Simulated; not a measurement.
# The vacancy V_F in YOF (R-3m) at charge 0, part 2 of 2

One charge state (0) of a vacancy in YOF (R-3m), run in a cell of 108 host atoms with 1 F taken out.

Plane-wave PAW DFT, PBEsol, PBE0 form with 0.288 exact exchange and HSE06 form with 0.3 exact exchange; relaxation and single points of a defect supercell.

So far. Step 3 (Levels and charges at this geometry): Under PBEsol at the first k-point of a 2×2×2 shifted mesh, the highest filled state is spin up, spread over 12 of 107 atoms, and the lowest empty one, 1.11 eV above it, is spin down, spread over 22 of 107 atoms.

## Step 4: Single point on the relaxed structure, PBE0 form with 0.288 exact exchange

Level of this step: plane-wave PAW DFT, PBE0 form with 0.288 exact exchange; single point of a supercell.

Exact exchange opens the gap and lessens the self-interaction that spreads bound carriers; this run is a single point, since a relaxation would cost many times more. This run also reports how far each state near the gap is spread, and the spin density at the nuclei.

The sampling is now the zone centre alone.

q0_M1.hyb/input.yaml reads:

```yaml
crystal:
  checkpoint: "../q0_M1.relax.run"
  host: checkpoint
basis:
  ecutwfc: 420
  xc_grid: 2
hamiltonian:
  xc: { preset: pbe0, exx: 0.288 }
kpoints:
  mp_grid: { grid: [1, 1, 1] }
magnetization:
  spin_polarized: true
  initial_magnetization: 1
  spin_locking: { lock_magnetization: hard }
scf:
  occupations: { method: fixed }
  max_iter: 80
output:
  forces: true
  charged_corrections:
    epsilon: [3.56, 3.56, 3.3]
    static_epsilon: [13.89, 13.89, 13.36]
    defect_position: [0.623159, 0.289826, 0.695783]
  eigenvalues: true
  eigenstates: { localisation: true }
  efg: {}
checkpoint:
  read: "../q0_M1.relax.run"
  write: "../q0_M1.hyb.run"
  compress: false
  write_wavefunctions: false
  write_every: 100000
```

Command:

```
> dft run input.yaml --threads 32 --pin off --max-ram 131891MiB --backend cuda --events-out ev --progress --plain --runs-dir out
```

Numbers of over 12 decimals in the logs are rounded to 6 here.

What it wrote:

```text
[...]
Warning: checkpoint.read: hamiltonian.xc differs: saved pbesol, current {"exchange":"pbe","correlation":"pbe","exx":{"coeff":0.288,"omega":null}}; the SCF iterates under this deck's functional from the saved state
[...]
davidson cushion auto → on  (no smearing: the cushion is to keep the highest requested band from converging to the state above it; pin scf.eigensolver.cushion to override)
[...]
GPU FFT provider: cuFFT
GPU libraries: cuBLAS 13.8.1, cuFFT 12.4.0, cuSOLVER 12.3.2
[...]
Crystal: 107 atoms, lattice volume = 1413.913 Å³
Basis set: ecut = 420 eV, 27563 PW (Γ), exchange–correlation on 160×160×180 points (8 copies of the dense FFT grid, shifted against one another)
Bands: 536, of which v1, the nominal top of the filled ones, is band 429 counted from 1 (428 counted from 0)
Symmetry: 1 space group operations
[...]
k-points: 1
[...]
hybrid SCF converged: 2 outer / 15 inner (+5 warm-up), last move |dexx| = 3.90e-5 eV, tail = 2.21e-7 eV
Magnetization: 1.0000 μB (429.0000 up, 428.0000 down)
Absolute magnetization: 1.0378 μB (∫|ρ↑−ρ↓|, with the PAW one-centre terms)
[...]
Per-site moments (μB) at R_I (Å): [(4.983222269694759e-6, 0.930296), (0.000111098, 0.928427), (0.000355045, 0.931078), [... 6 left out ...]
Free energy (F): -187594.874960 eV
[...]
Internal energy: -187594.874960 eV  (E = F + TS)
E sigma→0 (E₀):  -187594.874960 eV
Fermi energy:    10.939723 (↑ 10.939723, ↓ 6.478502) eV
[...]
--- Forces (eV/Å), atoms counted from 1 ---
  atom   1  Y     -0.00194858    -0.00131776     0.02036896
  atom   2  Y      0.00068479    -0.00008633    -0.03391719
  [... 4 atoms left out ...]
  [... 101 more lines of this table ...]
  max |Σ_I F_I| component: 9.46e-5 eV/Å
[...]
--- Band table (eV) ---
[...]
```

Elapsed: 20 s, on 1 × NVIDIA GB200 with 32 threads of Arm Neoverse V2, shared host; peak memory 3.5 GiB.

Under PBE0 form with 0.288 exact exchange at the zone centre alone the largest force component on this structure is 0.16 eV/Å, so it isn't at rest in these settings.

Under PBE0 form with 0.288 exact exchange at the zone centre alone, the highest filled state is spin up, spread over 11 of 107 atoms, and the lowest empty one, 2.92 eV above it, is spin down, spread over 18 of 107 atoms.

The largest moments in the atoms' spheres: Y54 0.03, Y78 0.03, Y90 0.03, Y44 0.02, O57 0.02, O81 0.02 μB.

Contact couplings A = (2/3) μ0 ge μB gN μN ρs / (2S h), for each element's most abundant magnetic isotope:

| atom | isotope | distance from the centre (Å) | contact spin density (e/Å³) | A (MHz) |
| --- | --- | --- | --- | --- |
| F83 | 19F | 2.52 | 0.302 | 188.1 |
| F59 | 19F | 2.53 | 0.301 | 188.0 |
| F95 | 19F | 2.52 | 0.301 | 187.9 |
| Y54 | 89Y | 2.44 | 1.04 | -33.9 |
| Y90 | 89Y | 2.43 | 1.04 | -33.8 |

## Step 5: Single point, HSE06 form with 0.3 exact exchange

Exact exchange opens the gap and lessens the self-interaction that spreads bound carriers; this run is a single point, since a relaxation would cost many times more.

q0_M1.hyb2/input.yaml, as its differences from q0_M1.hyb/input.yaml of step 4:

```diff
@@ -7,3 +7,3 @@
 hamiltonian:
-  xc: { preset: pbe0, exx: 0.288 }
+  xc: { preset: hse06, exx: 0.3 }
 kpoints:
@@ -24,7 +24,5 @@
   eigenvalues: true
-  eigenstates: { localisation: true }
-  efg: {}
 checkpoint:
   read: "../q0_M1.relax.run"
-  write: "../q0_M1.hyb.run"
+  write: "../q0_M1.hyb2.run"
   compress: false
```

What it wrote:

```text
[...]
exact exchange: scf.exx.singularity resolves to wigner_seitz, which cuts the screened interaction at the faces of the exchange supercell's Wigner-Seitz cell, so that each pair interacts once, at the shortest of its separations (the periodic images that this [...]
[...]
GPU FFT provider: cuFFT
GPU libraries: cuBLAS 13.8.1, cuFFT 12.4.0, cuSOLVER 12.3.2
[...]
Crystal: 107 atoms, lattice volume = 1413.913 Å³
Basis set: ecut = 420 eV, 27563 PW (Γ), exchange–correlation on 160×160×180 points (8 copies of the dense FFT grid, shifted against one another)
Bands: 536, of which v1, the nominal top of the filled ones, is band 429 counted from 1 (428 counted from 0)
Symmetry: 1 space group operations
[...]
k-points: 1
[...]
GPU buffer pool allocated for 576000 grid points (all kernels)
[...]
SCF iter   8: F=-187600.093845 eV  HF=-187600.093845 eV  |Δ(HF+E_count)|=  3.49e-10  Δρ=8.84e-8 (↑7.48e-8 ↓8.84e-8)  dr2=2.69e-10  dr2_m=1.24e-11  M=1.000 μB ∫|m|=1.037 μB sched 1.00e-12)  Hψ=2499
SCF 3 converged in 8 iterations: F = -187600.093845 eV  dr2 = 2.69e-10
[...]
Magnetization: 1.0000 μB (429.0000 up, 428.0000 down)
Absolute magnetization: 1.0378 μB (∫|ρ↑−ρ↓|, with the PAW one-centre terms)
[...]
Per-site moments (μB) at R_I (Å): [(5.4155371662834295e-6, 0.930296), (0.000118622, 0.928427), (0.000344571, 0.931078), [... 6 left out ...]
Free energy (F): -187600.093847 eV
[...]
Internal energy: -187600.093847 eV  (E = F + TS)
E sigma→0 (E₀):  -187600.093847 eV
Fermi energy:    11.354201 (↑ 11.354201, ↓ 6.881311) eV
[...]
--- Forces (eV/Å), atoms counted from 1 ---
  atom   1  Y     -0.00205478    -0.00139492    -0.00356844
  atom   2  Y      0.00006040    -0.00050877    -0.00877313
  [... 4 atoms left out ...]
  [... 101 more lines of this table ...]
  max |Σ_I F_I| component: 2.08e-4 eV/Å
--- Band table (eV) ---
[...]
```

It took 13 s on 1 × NVIDIA GB200 with 32 threads; peak memory 2.8 GiB; 44 s of CPU time.

Under HSE06 form with 0.3 exact exchange at the zone centre alone the largest force component on this structure is 0.13 eV/Å, so it isn't at rest in these settings. Filled and empty levels lie 2.10 eV apart, against 1.05 eV under PBEsol at the same k-points.

The largest moments in the atoms' spheres: Y54 0.03, Y78 0.03, Y90 0.03, Y44 0.02, O57 0.01, O81 0.01 μB.

## Step 6: Results

```
charge                                                                                             : 0
total moment                                                                                       : 1.00 μB, locked in the input
energy gained in the first finished relaxation of this state as set up                             : 3.57 eV, from the randomly displaced start
largest displacement from the ideal sites (PBEsol)                                                 : 0.07 Å
atoms nearest to the centre (PBEsol)                                                               : Y 2.43, Y 2.43, Y 2.44, Y 2.47, F 2.52, F 2.52, F 2.53 Å
highest filled state at the first k-point (PBEsol, 2×2×2 shifted mesh)                             : spin up, spread over 12 of 107 atoms
lowest empty state at the first k-point (PBEsol, 2×2×2 shifted mesh)                               : 1.11 eV above it, spin down, spread over 22 of 107 atoms
largest moment in an atom's sphere (PBEsol, 2×2×2 shifted mesh)                                    : 0.03 μB on Y54, 2.4 Å from the centre; 2 others come within a tenth of that
largest contact hyperfine coupling (PBEsol, 2×2×2 shifted mesh)                                    : 188 MHz (19F, F95)
highest filled state at the first k-point (PBE0 form with 0.288 exact exchange, zone centre alone) : spin up, spread over 11 of 107 atoms
lowest empty state at the first k-point (PBE0 form with 0.288 exact exchange, zone centre alone)   : 2.92 eV above it, spin down, spread over 18 of 107 atoms
largest moment in an atom's sphere (PBE0 form with 0.288 exact exchange, zone centre alone)        : 0.03 μB on Y54, 2.4 Å from the centre; 2 others come within a tenth of that
largest moment in an atom's sphere (HSE06 form with 0.3 exact exchange, zone centre alone)         : 0.03 μB on Y54, 2.4 Å from the centre; 2 others come within a tenth of that
```

At charge 0 the cell relaxes by 3.57 eV from its start (a figure that depends in part on that start) in its first finished relaxation; after the last one (PBEsol) atoms stand up to 0.07 Å from the ideal sites; at the first k-point (PBEsol, 2×2×2 shifted mesh) the highest filled state is spread over 12 of 107 atoms and the lowest empty one lies 1.11 eV above it. The energy fell by 3.566 eV from the randomly displaced start; against the sites as typed, F95 ends farthest off, by 0.07 Å, once the mean shift is taken out. Under PBEsol at a 2×2×2 shifted mesh the largest force component on this structure is 0.11 eV/Å, so it isn't at rest in these settings. Under PBE0 form with 0.288 exact exchange at the zone centre alone the largest force component on this structure is 0.16 eV/Å, so it isn't at rest in these settings. Limits (PBEsol results): PBEsol makes the gap too small and tends to spread out bound carriers; force components of up to 0.11 eV/Å remain in a run at the final settings.

[Logs are printed without paths, hosts, clocks, repeated set-up lines and the standing remarks that a program may print on its own settings, such as how far it seeks lower states.]

[Hosts, paths, dates, database ids (printed as entryN), source tags and the programs' standing remarks are cut or masked in the printed files.]

[A defect's name tells the site on which it was built; relaxed atoms can leave that site.]

[For some hosts the program warned that the k-mesh of the response run may be too coarse for force constants and the static dielectric constant; such warnings are not shown here.]
